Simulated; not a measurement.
# Angle-resolved view of the (100) face of rock-salt HfN (20-atom slab)

How far below the vacuum do the levels of the (100) face of rock-salt HfN (20-atom slab) lie, and where along the normal do they sit? Spin–orbit coupling is left out of the bands unless a step names it.

Main program and level: unnamed code; DFT, PBEsol, plane-wave PAW, scalar-relativistic; PAW set soft_1.

## 1. Starting point

The cell holds 20 atoms: 10 Hf and 10 N. Cell: a = 3.190 Å, b = 4.512 Å, c = 33.304 Å, α = 90.0°, β = 90.0°, γ = 135.0°. It derives from HfN. How the cell was made: stoichiometric; both faces alike; atoms in the cell: 20. Regions: L1, 2 atoms (1 Hf and 1 N); L2, 2 atoms (1 Hf and 1 N); L3, 2 atoms (1 N and 1 Hf); mid, 4 atoms (2 Hf and 2 N); rest, 10 atoms (5 Hf and 5 N). Vacuum lies along c.

Coordinates:

```xyz
20
Lattice="3.1905 0.0000 0.0000 -3.1905 3.1905 0.0000 0.0000 0.0000 33.3040" Properties=species:S:1:pos:R:3
Hf    0.0000    3.1905   26.8040
N     1.5952    1.5952   26.8040
Hf    1.5952    1.5952   24.5480
N     0.0000    3.1905   24.5480
Hf    0.0000    3.1905   22.2920
N     1.5952    1.5952   22.2920
Hf    1.5952    1.5952   20.0360
N     0.0000    3.1905   20.0360
Hf    0.0000    3.1905   17.7800
N     1.5952    1.5952   17.7800
Hf    1.5952    1.5952   15.5240
N     0.0000    3.1905   15.5240
Hf    0.0000    3.1905   13.2680
N     1.5952    1.5952   13.2680
Hf    1.5952    1.5952   11.0120
N     0.0000    3.1905   11.0120
Hf    0.0000    3.1905    8.7560
N     1.5952    1.5952    8.7560
Hf    1.5952    1.5952    6.5000
N     0.0000    3.1905    6.5000
```

## 2. Relaxation

The cut or typed positions aren't at rest, and spectra shift with geometry, so the relaxation comes first. 8 atoms are held to stand for the bulk.

The input, input.yaml:

```yaml
crystal:
  lattice:
    - [3.1904657967, 0.0, 0.0]
    - [-3.1904657967, 3.1904657967, 0.0]
    - [0.0, 0.0, 33.304]
  atoms:
    - { symbol: Hf, position: [1.0, 1.0, 0.804828249] }
    - { symbol: "N", position: [1.0, 0.5, 0.804828249] }
    - { symbol: Hf, position: [1.0, 0.5, 0.737088638] }
    - { symbol: "N", position: [1.0, 1.0, 0.737088638] }
    - { symbol: Hf, position: [1.0, 1.0, 0.669349027] }
    - { symbol: "N", position: [1.0, 0.5, 0.669349027] }
    - { symbol: Hf, position: [1.0, 0.5, 0.601609416] }
    - { symbol: "N", position: [1.0, 1.0, 0.601609416] }
    - { symbol: Hf, position: [1.0, 1.0, 0.533869805] }
    - { symbol: "N", position: [1.0, 0.5, 0.533869805] }
    - { symbol: Hf, position: [1.0, 0.5, 0.466130195] }
    - { symbol: "N", position: [1.0, 1.0, 0.466130195] }
    - { symbol: Hf, position: [1.0, 1.0, 0.398390584] }
    - { symbol: "N", position: [1.0, 0.5, 0.398390584] }
    - { symbol: Hf, position: [1.0, 0.5, 0.330650973] }
    - { symbol: "N", position: [1.0, 1.0, 0.330650973] }
    - { symbol: Hf, position: [1.0, 1.0, 0.262911362] }
    - { symbol: "N", position: [1.0, 0.5, 0.262911362] }
    - { symbol: Hf, position: [1.0, 0.5, 0.195171751] }
    - { symbol: "N", position: [1.0, 1.0, 0.195171751] }
kpoints:
  mp_grid: { grid: [10, 10, 1] }
scf:
  occupations: { method: fermi_dirac, width: 0.02 }
  n_extra_bands: 16
hamiltonian:
  xc: pbesol
  pseudopotentials: { kind: paw, paw: { folder: soft_1 }, xc_functional: pbe }
output:
  forces: true
  write_potential: true
  volumetric_format: []
relax:
  f_tol: 0.03
  max_steps: 45
  constraints: [{ sites: [6, 7, 8, 9, 10, 11, 12, 13] }]
```

Run with:

```bash
> dft run input.yaml --threads 4 --pin off --max-ram 11264MiB --backend cpu --events-out ev --progress --plain --runs-dir out
```

Numbers of over 12 decimals in the logs are rounded to 6 here.

The log of the run:

```text
scf.n_extra_bands = 16 over 155 filled bands (N_el = 310.0): the run solves 171 bands
Engine: dft, x86_64-unknown-linux-gnu
Pseudopotentials: kind: paw
Pseudopotential: Hf, paw, valence charge 26, recommended cutoff 420 eV (normal), soft_1/Hf.paw
Pseudopotential: N, paw, valence charge 5, recommended cutoff 420 eV (normal), soft_1/N.paw
Functional definition: PBEsol
  exchange = pbesol_x
  correlation = pbesol_c
Crystal: 20 atoms, lattice volume = 339.004 Å³
Basis set: ecut = 420 eV, 6655 PW (Γ), exchange–correlation on 48×64×450 points (8 copies of the dense FFT grid, shifted against one another)
Bands: 171, of which v1, the nominal top of the filled ones, is band 155 counted from 1 (154 counted from 0)
Symmetry: 16 space group operations
Space group: P4/nmm (ITA 129), of the structure as read, at distance tolerance 7.0e-5 Å
k-points: 21 of 100
Non-local potential: Hf, projectors of the file, l = 0: 3, l = 1: 2, l = 2: 2, l = 3: 3
Non-local potential: N, projectors of the file, l = 0: 2, l = 1: 2, l = 2: 1
PAW form: soft (Blöchl's): semilocal exchange-correlation on the pseudo side does not see the compensation charge
PAW frozen core: Hf, regenerated for the run's functional, and the local potential with it (the file was generated under x = pbe(κ = 0.804, μ = 0.219515), c = pbe(β = 0.066725))
PAW frozen core: N, regenerated for the run's functional, and the local potential with it (the file was generated under x = pbe(κ = 0.804, μ = 0.219515), c = pbe(β = 0.066725))
PAW one-centre angular grid: Hf, 590 points (default); XC on 64 Gauss nodes
PAW one-centre angular grid: N, 110 points (default); XC on 64 Gauss nodes
Initial density: superposition of atomic densities (neutral atoms: chi_scale 0, normalization atom)
Initial wavefunctions: pseudopotential atomic-orbital guess
Functional: x = pbesol(κ = 0.804, μ = 0.123457), c = pbesol(β = 0.046)
SCF iter   1: F=—  HF=-159827.799103 eV  |F-HF|=—  |Δ(HF+E_count)|=         —  Δρ=1.22e-1  dr2=9.44e1  ethr=3.10e-3  ⟨swp⟩=7.3  Hψ=13536  notcnv=0  defer=39
preconditioner: auto → LDOS  [metal: Δε(μ)=0.021 eV  Ē_g=16.379 eV  σ=0.020 eV  W_gap=0.26  n_scr=104 (ndim 8)  ℏωp=34.3 eV  f_vac=0.293  D(μ)=6.71/eV (n_scr^D=20)  β→1.0]
SCF iter   2: F=—  HF=-159846.988629 eV  |F-HF|=—  |Δ(HF+E_count)|=    1.92e1  Δρ=1.53e-1  dr2=1.44e3  ethr=3.10e-3  ⟨swp⟩=13.4  Hψ=23090  notcnv=0  defer=150  recentre
SCF iter   3: F=—  HF=-159811.392967 eV  |F-HF|=—  |Δ(HF+E_count)|=    3.56e1  Δρ=4.64e-2  dr2=2.76e1  ethr=3.10e-3  ⟨swp⟩=9.3  Hψ=16324  notcnv=0  defer=166
SCF iter   4: F=—  HF=-159808.692565 eV  |F-HF|=—  |Δ(HF+E_count)|=    2.70e0  Δρ=9.32e-3  dr2=6.20e0  ethr=3.10e-3  ⟨swp⟩=5.9  Hψ=7149  notcnv=0  defer=166
SCF iter   5: F=—  HF=-159808.305565 eV  |F-HF|=—  |Δ(HF+E_count)|=   3.87e-1  Δρ=3.59e-3  dr2=3.40e0  ethr=2.00e-3  ⟨swp⟩=3.0  Hψ=4928  notcnv=0  defer=168
SCF iter   6: F=—  HF=-159808.037342 eV  |F-HF|=—  |Δ(HF+E_count)|=   2.68e-1  Δρ=2.59e-3  dr2=1.95e0  ethr=1.10e-3  ⟨swp⟩=4.6  Hψ=4688  notcnv=0  defer=171
SCF iter   7: F=—  HF=-159807.859970 eV  |F-HF|=—  |Δ(HF+E_count)|=   1.77e-1  Δρ=6.12e-3  dr2=9.36e0  ethr=6.30e-4  ⟨swp⟩=6.3  Hψ=7253  notcnv=0  defer=164  recentre
SCF iter   8: F=—  HF=-159807.746667 eV  |F-HF|=—  |Δ(HF+E_count)|=   1.13e-1  Δρ=2.25e-3  dr2=2.70e-1  ethr=6.30e-4  ⟨swp⟩=4.5  Hψ=4680  notcnv=0  defer=162
SCF iter   9: F=—  HF=-159807.989801 eV  |F-HF|=—  |Δ(HF+E_count)|=   2.43e-1  Δρ=6.31e-3  dr2=1.31e1  ethr=8.71e-5  ⟨swp⟩=7.2  Hψ=7786  notcnv=0  defer=158  recentre
SCF iter  10: F=—  HF=-159807.739908 eV  |F-HF|=—  |Δ(HF+E_count)|=   2.50e-1  Δρ=2.49e-3  dr2=1.60e0  ethr=8.71e-5  ⟨swp⟩=5.0  Hψ=4881  notcnv=0  defer=162
SCF iter  11: F=—  HF=-159807.845853 eV  |F-HF|=—  |Δ(HF+E_count)|=   1.06e-1  Δρ=4.71e-3  dr2=6.79e0  ethr=8.71e-5  ⟨swp⟩=4.1  Hψ=4303  notcnv=0  defer=161  recentre
SCF iter  12: F=—  HF=-159807.750748 eV  |F-HF|=—  |Δ(HF+E_count)|=   9.51e-2  Δρ=2.25e-3  dr2=1.51e0  ethr=8.71e-5  ⟨swp⟩=4.0  Hψ=4314  notcnv=0  defer=161
SCF iter  13: F=—  HF=-159807.744676 eV  |F-HF|=—  |Δ(HF+E_count)|=   6.07e-3  Δρ=2.11e-3  dr2=1.35e0  ethr=8.71e-5  ⟨swp⟩=2.0  Hψ=3771  notcnv=0  defer=159
SCF iter  14: F=—  HF=-159807.715827 eV  |F-HF|=—  |Δ(HF+E_count)|=   2.88e-2  Δρ=1.37e-3  dr2=5.42e-1  ethr=8.71e-5  ⟨swp⟩=3.5  Hψ=3871  notcnv=0  defer=163
SCF iter  15: F=—  HF=-159807.703965 eV  |F-HF|=—  |Δ(HF+E_count)|=   1.19e-2  Δρ=5.50e-4  dr2=7.95e-2  ethr=8.71e-5  ⟨swp⟩=3.2  Hψ=3689  notcnv=0  defer=161
SCF iter  16: F=—  HF=-159807.703490 eV  |F-HF|=—  |Δ(HF+E_count)|=   4.76e-4  Δρ=4.36e-4  dr2=4.67e-2  ethr=2.56e-5  ⟨swp⟩=4.1  Hψ=4418  notcnv=0  defer=161
SCF iter  17: F=—  HF=-159807.702747 eV  |F-HF|=—  |Δ(HF+E_count)|=   7.43e-4  Δρ=1.50e-4  dr2=5.43e-3  ethr=1.51e-5  ⟨swp⟩=1.3  Hψ=3612  notcnv=0  defer=156
SCF iter  18: F=—  HF=-159807.702597 eV  |F-HF|=—  |Δ(HF+E_count)|=   1.49e-4  Δρ=2.73e-5  dr2=9.12e-5  ethr=1.75e-6  ⟨swp⟩=2.0  Hψ=4108  notcnv=0  defer=156
SCF iter  19: F=-159807.702604 eV  HF=-159807.702604 eV  |F-HF|=2.52e-7  |Δ(HF+E_count)|=   7.00e-6  Δρ=7.30e-6  dr2=4.68e-7  ethr=7.26e-9  ⟨swp⟩=29.0  Hψ=74478  notcnv=0
SCF 1 converged in 19 iterations: F = -159807.702604 eV  dr2 = 4.68e-7
  Residual-converged pass: ⟨swp⟩=1.1  Hψ=3680  notcnv=0  max |occ|·‖R‖ = 7.1e-9 eV (tolerance 1.0e-8 eV)  dr2=4.68e-7  dr2_onsite=6.77e-8  max |Δocc| = 2.7e-11
  greatest PAW one-centre occupation: 0.998 electrons in one spin orbital (limit 2), on the Hf atom at site 18 (counted from 0), in its partial waves of l = 3
relax step   1: F+E_penalty+E_count = -159807.70260407 eV  Δ(F+E_penalty+E_count) = +0.000e0 eV  max|allowed force component| = 1.720e0 eV/Å  Δτ_max = 0.0000 Å  (19 SCF iters, dr2 threshold 2.25e-5 eV, accepted)
Initial density: handed on by an earlier stage of this run
Initial wavefunctions: those handed on with the density
iter 1 solved again at ethr=7.88e-4 eV; its pass at ethr=3.10e-3 eV (dr2=2.44e0 eV) is discarded
SCF iter   1: F=—  HF=-159808.022681 eV  |F-HF|=—  |Δ(HF+E_count)|=         —  Δρ=7.97e-3  dr2=2.44e0  ethr=7.88e-4  ⟨swp⟩=1.4  Hψ=14355  notcnv=0  defer=121
preconditioner: auto → LDOS  [metal: Δε(μ)=0.007 eV  Ē_g=16.870 eV  σ=0.020 eV  W_gap=0.08  n_scr=104 (ndim 8)  ℏωp=34.3 eV  f_vac=0.311  D(μ)=6.94/eV (n_scr^D=20)  β→1.0]
SCF iter   2: F=—  HF=-159807.967829 eV  |F-HF|=—  |Δ(HF+E_count)|=   5.49e-2  Δρ=4.22e-3  dr2=8.69e-2  ethr=7.87e-4  ⟨swp⟩=2.6  Hψ=4563  notcnv=0  defer=121
SCF iter   3: F=—  HF=-159807.954490 eV  |F-HF|=—  |Δ(HF+E_count)|=   1.33e-2  Δρ=2.16e-3  dr2=3.68e-2  ethr=2.80e-5  ⟨swp⟩=3.8  Hψ=9520  notcnv=0  defer=167
SCF iter   4: F=—  HF=-159807.948711 eV  |F-HF|=—  |Δ(HF+E_count)|=   5.78e-3  Δρ=5.62e-4  dr2=4.19e-3  ethr=1.19e-5  ⟨swp⟩=2.0  Hψ=6504  notcnv=0  defer=167
SCF iter   5: F=—  HF=-159807.948408 eV  |F-HF|=—  |Δ(HF+E_count)|=   3.03e-4  Δρ=1.18e-4  dr2=2.81e-4  ethr=1.35e-6  ⟨swp⟩=2.0  Hψ=5803  notcnv=0  defer=167
SCF iter   6: F=-159807.948364 eV  HF=-159807.948373 eV  |F-HF|=9.13e-6  |Δ(HF+E_count)|=   3.50e-5  Δρ=3.69e-5  dr2=1.13e-5  ethr=3.23e-8  ⟨swp⟩=23.8  Hψ=68612  notcnv=0
SCF 2 converged in 6 iterations: F = -159807.948364 eV  dr2 = 1.13e-5
  Residual-converged pass: ⟨swp⟩=1.0  Hψ=3676  notcnv=0  max |occ|·‖R‖ = 7.1e-9 eV (tolerance 1.0e-8 eV)  dr2=1.13e-5  dr2_onsite=8.81e-7  max |Δocc| = 1.3e-11
relax step   2: F+E_penalty+E_count = -159807.94836417 eV  Δ(F+E_penalty+E_count) = -2.458e-1 eV  max|allowed force component| = 9.430e-1 eV/Å  Δτ_max = 0.1720 Å  (6 SCF iters, dr2 threshold 1.00e-4 eV, accepted)
SCF iter   1: F=—  HF=-159808.032068 eV  |F-HF|=—  |Δ(HF+E_count)|=         —  Δρ=3.29e-3  dr2=7.89e-1  ethr=9.77e-4  ⟨swp⟩=3.3  Hψ=6132  notcnv=0  defer=171
preconditioner: auto → LDOS  [metal: Δε(μ)=0.019 eV  Ē_g=16.828 eV  σ=0.020 eV  W_gap=0.23  n_scr=104 (ndim 8)  ℏωp=34.3 eV  f_vac=0.309  D(μ)=7.30/eV (n_scr^D=24)  β→1.0]
SCF iter   2: F=—  HF=-159808.017254 eV  |F-HF|=—  |Δ(HF+E_count)|=   1.48e-2  Δρ=1.76e-3  dr2=1.50e-2  ethr=2.55e-4  ⟨swp⟩=2.0  Hψ=4492  notcnv=0  defer=169
SCF iter   3: F=—  HF=-159808.014512 eV  |F-HF|=—  |Δ(HF+E_count)|=   2.74e-3  Δρ=1.07e-3  dr2=8.82e-3  ethr=4.83e-6  ⟨swp⟩=3.0  Hψ=9347  notcnv=0  defer=169
SCF iter   4: F=—  HF=-159808.013240 eV  |F-HF|=—  |Δ(HF+E_count)|=   1.27e-3  Δρ=3.37e-4  dr2=1.32e-3  ethr=2.85e-6  ⟨swp⟩=2.0  Hψ=6503  notcnv=0  defer=169
SCF iter   5: F=—  HF=-159808.013130 eV  |F-HF|=—  |Δ(HF+E_count)|=   1.11e-4  Δρ=7.35e-5  dr2=1.10e-4  ethr=4.24e-7  ⟨swp⟩=2.0  Hψ=5839  notcnv=0  defer=169
SCF iter   6: F=-159808.013114 eV  HF=-159808.013118 eV  |F-HF|=3.65e-6  |Δ(HF+E_count)|=   1.19e-5  Δρ=1.86e-5  dr2=5.36e-6  ethr=1.79e-8  ⟨swp⟩=19.0  Hψ=57915  notcnv=0
SCF 3 converged in 6 iterations: F = -159808.013114 eV  dr2 = 5.36e-6
  Residual-converged pass: ⟨swp⟩=1.2  Hψ=3687  notcnv=0  max |occ|·‖R‖ = 7.1e-9 eV (tolerance 1.0e-8 eV)  dr2=5.36e-6  dr2_onsite=7.12e-7  max |Δocc| = 7.7e-11
relax step   3: F+E_penalty+E_count = -159808.01311422 eV  Δ(F+E_penalty+E_count) = -6.475e-2 eV  max|allowed force component| = 1.796e-1 eV/Å  Δτ_max = 0.0521 Å  (6 SCF iters, dr2 threshold 5.56e-5 eV, accepted)
SCF iter   1: F=—  HF=-159808.016089 eV  |F-HF|=—  |Δ(HF+E_count)|=         —  Δρ=7.93e-4  dr2=7.32e-3  ethr=1.98e-4  ⟨swp⟩=2.3  Hψ=4932  notcnv=0  defer=167
preconditioner: auto → LDOS  [metal: Δε(μ)=0.021 eV  Ē_g=16.831 eV  σ=0.020 eV  W_gap=0.26  n_scr=104 (ndim 8)  ℏωp=34.3 eV  f_vac=0.310  D(μ)=8.07/eV (n_scr^D=48)  β→1.0]
SCF iter   2: F=—  HF=-159808.015725 eV  |F-HF|=—  |Δ(HF+E_count)|=   3.65e-4  Δρ=5.25e-4  dr2=1.16e-3  ethr=2.36e-6  ⟨swp⟩=2.3  Hψ=6750  notcnv=0  defer=173
SCF iter   3: F=—  HF=-159808.015410 eV  |F-HF|=—  |Δ(HF+E_count)|=   3.14e-4  Δρ=1.92e-4  dr2=3.19e-4  ethr=3.74e-7  ⟨swp⟩=3.0  Hψ=7438  notcnv=0  defer=173
SCF iter   4: F=—  HF=-159808.015370 eV  |F-HF|=—  |Δ(HF+E_count)|=   4.03e-5  Δρ=6.09e-5  dr2=3.27e-5  ethr=1.03e-7  ⟨swp⟩=2.2  Hψ=5861  notcnv=0  defer=173
SCF iter   5: F=—  HF=-159808.015366 eV  |F-HF|=—  |Δ(HF+E_count)|=   4.63e-6  Δρ=1.40e-5  dr2=3.08e-6  ethr=1.06e-8  ⟨swp⟩=2.6  Hψ=6281  notcnv=0  defer=173
SCF iter   6: F=-159808.015365 eV  HF=-159808.015365 eV  |F-HF|=1.44e-7  |Δ(HF+E_count)|=   3.71e-7  Δρ=5.14e-6  dr2=2.91e-7  ethr=6.50e-10  ⟨swp⟩=18.2  Hψ=52680  notcnv=0
SCF 4 converged in 6 iterations: F = -159808.015365 eV  dr2 = 2.91e-7
relax step   4: F+E_penalty+E_count = -159808.01536503 eV  Δ(F+E_penalty+E_count) = -2.251e-3 eV  max|allowed force component| = 5.438e-2 eV/Å  Δτ_max = 0.0113 Å  (6 SCF iters, dr2 threshold 2.02e-6 eV, accepted)
SCF iter   1: F=—  HF=-159808.016138 eV  |F-HF|=—  |Δ(HF+E_count)|=         —  Δρ=3.11e-4  dr2=7.22e-4  ethr=3.89e-6  ⟨swp⟩=2.0  Hψ=7064  notcnv=0  defer=173
preconditioner: auto → LDOS  [metal: Δε(μ)=0.028 eV  Ē_g=16.831 eV  σ=0.020 eV  W_gap=0.33  n_scr=104 (ndim 8)  ℏωp=34.3 eV  f_vac=0.310  D(μ)=7.99/eV (n_scr^D=48)  β→1.0]
SCF iter   2: F=—  HF=-159808.016041 eV  |F-HF|=—  |Δ(HF+E_count)|=   9.75e-5  Δρ=1.87e-4  dr2=1.53e-4  ethr=2.33e-7  ⟨swp⟩=2.1  Hψ=7222  notcnv=0  defer=173
SCF iter   3: F=—  HF=-159808.016019 eV  |F-HF|=—  |Δ(HF+E_count)|=   2.22e-5  Δρ=6.02e-5  dr2=2.11e-5  ethr=4.92e-8  ⟨swp⟩=3.0  Hψ=7366  notcnv=0  defer=173
SCF iter   4: F=—  HF=-159808.015893 eV  |F-HF|=—  |Δ(HF+E_count)|=   1.26e-4  Δρ=1.16e-5  dr2=1.41e-6  ethr=6.82e-9  ⟨swp⟩=2.7  Hψ=7134  notcnv=0  defer=173
SCF iter   5: F=—  HF=-159808.015893 eV  |F-HF|=—  |Δ(HF+E_count)|=   1.49e-7  Δρ=5.42e-6  dr2=3.06e-7  ethr=4.55e-10  ⟨swp⟩=2.8  Hψ=7278  notcnv=0  defer=173
SCF iter   6: F=-159808.015893 eV  HF=-159808.015893 eV  |F-HF|=3.46e-8  |Δ(HF+E_count)|=   4.51e-8  Δρ=1.79e-6  dr2=5.38e-8  ethr=3.23e-11  ⟨swp⟩=17.7  Hψ=48137  notcnv=0
SCF 5 converged in 6 iterations: F = -159808.015893 eV  dr2 = 5.38e-8
relax step   5: F+E_penalty+E_count = -159808.01589280 eV  Δ(F+E_penalty+E_count) = -5.278e-4 eV  max|allowed force component| = 1.912e-2 eV/Å  Δτ_max = 0.0044 Å  (6 SCF iters, accepted)
NSCF: frozen V_eff on 21 k-points
the band table was solved once a step of the walk had ended and its energy, with any forces and stress, was formed, with the checks that follow a solve (16415 applications of the Hamiltonian). They found nothing against the state; the energy, forces and stress were not computed again (output.eigenvalues in the input reference)
WARN: The output density's exchange-correlation potential varies sharply where the density is thin. Do not read a vacuum level from v_tot or v_xc, or from such a field of the output density. On a cell that repeats whose density bears no net charge and no dipole along the vacuum's axis use v_es (v_loc + v_h of the components); under efield.dipole_correction with no amplitude use v_es + v_field, which holds any externa [...]
SCF converged after 6 iterations
Free energy (F): -159808.015893 eV
Harris-Foulkes:  -159808.015893 eV  (|F-HF|=3.46e-8)
Internal energy: -159808.005303 eV  (E = F + TS)
E sigma→0 (E₀):  -159808.010598 eV
Entropy (-TS):   -0.010590 eV (-0.530 meV/atom)
Fermi energy:    14.219001 eV
--- Per-component energies (eV) ---
  E_band       = -1154.818099
  E_kinetic    = 5383.196538
  E_local      = -572078.204429  (includes V_loc(G=0)·N_el)
  E_nonlocal   = 1027.171978
  E_hartree    = 284332.917666
  E_xc         = -3245.067284
  E_vxc        = -3311.069158  (∫ρ·V_xc dr)
  E_paw        = -77005.783010  (= ΣΔE_a)
  E_vpaw       = -841.550437  (= ΣTr[D̂ρ^β])
  E_aug_tail   = 0.009150  (compensation charges beyond the density's cutoff)
  E_ewald      = 201764.962537
  E_core_change = 12.791550  (= ΣΔE_core)
  E_smearing   = -0.010590  (= −TS)
  E_closure    = 0.000000  (closes the sum)
  Σ components = -159808.015893   (vs F -159808.015893, Δ=0.00e0)
--- Forces (eV/Å), atoms counted from 1 ---
  atom   1  Hf     0.00000000    -0.00000000    -0.00912219
  atom   2  N     -0.00000000    -0.00000000    -0.00501729
  atom   3  Hf     0.00000000    -0.00000000     0.00042786
  atom   4  N     -0.00000000    -0.00000000     0.01912262
  atom   5  Hf    -0.00000000    -0.00000000     0.00202433
  atom   6  N     -0.00000000     0.00000000    -0.00744482
  atom   7  Hf    -0.00000000    -0.00000000    -0.20916211
  atom   8  N      0.00000000     0.00000000     0.15452103
  atom   9  Hf    -0.00000000    -0.00000000     0.13996383
  atom  10  N     -0.00000000     0.00000000    -0.12259295
  atom  11  Hf    -0.00000000    -0.00000000    -0.13996383
  atom  12  N     -0.00000000     0.00000000     0.12259295
  atom  13  Hf     0.00000000    -0.00000000     0.20916211
  atom  14  N      0.00000000     0.00000000    -0.15452103
  atom  15  Hf    -0.00000000    -0.00000000    -0.00202433
  atom  16  N     -0.00000000     0.00000000     0.00744482
  atom  17  Hf     0.00000000    -0.00000000    -0.00042786
  atom  18  N     -0.00000000     0.00000000    -0.01912262
  atom  19  Hf     0.00000000    -0.00000000     0.00912219
  atom  20  N     -0.00000000    -0.00000000     0.00501729
  max |Σ_I F_I| component: 2.34e-17 eV/Å
--- Band table (eV; the first three rows and the last of 21) ---
  k-point 0: bands = [... 151 lower, 11.5870, 11.5870, 11.5952, 11.5952, 12.0825, 12.6381, 13.1569, 13.5497, ... 12 higher]
  k-point 1: bands = [... 151 lower, 11.5242, 11.6921, 11.9499, 12.3006, 12.7304, 13.2026, 13.6520, 13.9094, ... 12 higher]
  k-point 2: bands = [... 151 lower, 12.6942, 12.8605, 13.1134, 13.4381, 13.8017, 14.0182, 14.1661, 14.2485, ... 12 higher]
  k-point 20: bands = [... 151 lower, 11.0213, 11.5042, 11.5042, 12.4659, 12.4659, 13.5655, 13.5655, 14.6998, ... 12 higher]
--- Relaxed structure (5 steps of the walk, 5 accepted, 0 SCFs on fresh bases) ---
  F+E_penalty+E_count = -159808.01589280 eV   max|allowed force component| = 1.912e-2 eV/Å
  atoms:
    - { symbol: Hf, position: [1.000000, 1.000000, 0.800978] }
    - { symbol: N, position: [1.000000, 0.500000, 0.806547] }
    - { symbol: Hf, position: [1.000000, 0.500000, 0.736540] }
    - { symbol: N, position: [1.000000, 1.000000, 0.736819] }
    - { symbol: Hf, position: [1.000000, 1.000000, 0.669317] }
    - { symbol: N, position: [1.000000, 0.500000, 0.668891] }
    - { symbol: Hf, position: [1.000000, 0.500000, 0.601609416] }
    - { symbol: N, position: [1.000000, 1.000000, 0.601609416] }
    - { symbol: Hf, position: [1.000000, 1.000000, 0.533870] }
    - { symbol: N, position: [1.000000, 0.500000, 0.533870] }
    - { symbol: Hf, position: [1.000000, 0.500000, 0.466130195] }
    - { symbol: N, position: [1.000000, 1.000000, 0.466130195] }
    - { symbol: Hf, position: [1.000000, 1.000000, 0.398391] }
    - { symbol: N, position: [1.000000, 0.500000, 0.398391] }
    - { symbol: Hf, position: [1.000000, 0.500000, 0.330683] }
    - { symbol: N, position: [1.000000, 1.000000, 0.331109] }
    - { symbol: Hf, position: [1.000000, 1.000000, 0.263460] }
    - { symbol: N, position: [1.000000, 0.500000, 0.263181] }
    - { symbol: Hf, position: [1.000000, 0.500000, 0.199022] }
    - { symbol: N, position: [1.000000, 1.000000, 0.193453] }
```

Elapsed: 7.2 min, on 4 threads of AMD EPYC 7571, shared host; peak memory 2.2 GiB.

Step by step:

```
step  energy less that of the first step (eV)  largest force component (eV/Å)
   1                                   0.0000                          1.7204
   2                                  -0.2458                          0.9430
   3                                  -0.3105                          0.1796
   4                                  -0.3128                          0.0544
   5                                  -0.3133                          0.0191
```

The run keeps the 16 symmetry operations that it works with, so distortions that break them were not tested.

The atoms that moved most (Å):

```
atom     dx     dy      dz  length
 Hf1  0.000  0.000  -0.128   0.128
Hf19  0.000  0.000   0.128   0.128
  N2  0.000  0.000   0.057   0.057
 N20  0.000  0.000  -0.057   0.057
 Hf3  0.000  0.000  -0.018   0.018
Hf17  0.000  0.000   0.018   0.018
 N16  0.000  0.000   0.015   0.015
  N6  0.000  0.000  -0.015   0.015
```

This step gave:

* free energy: -159808.0159 eV
* energy at zero smearing: -159808.0106 eV
* smearing term TS: 0.01059 eV
* Fermi energy: 14.22 eV
* symmetry operations: 16
* work function, upper face: 2.351 eV
* work function, lower face: 2.351 eV

The relaxation ends 16 meV an atom lower, with a largest force component of 0.019 eV/Å on the free atoms.

[end of part 1 of 3]

[Logs are printed without paths, hosts, clocks, repeated set-up lines and the standing remarks that a program may print on its own settings, such as how far it seeks lower states.]

[Hosts, paths, dates, database ids (printed as entryN), source tags and the programs' standing remarks are cut or masked in the printed files.]

[Maps of the electrostatic potential energy from the program leave out the sawtooth potential of an applied field or a dipole correction, so their vacuum need not be flat; work functions include it.]
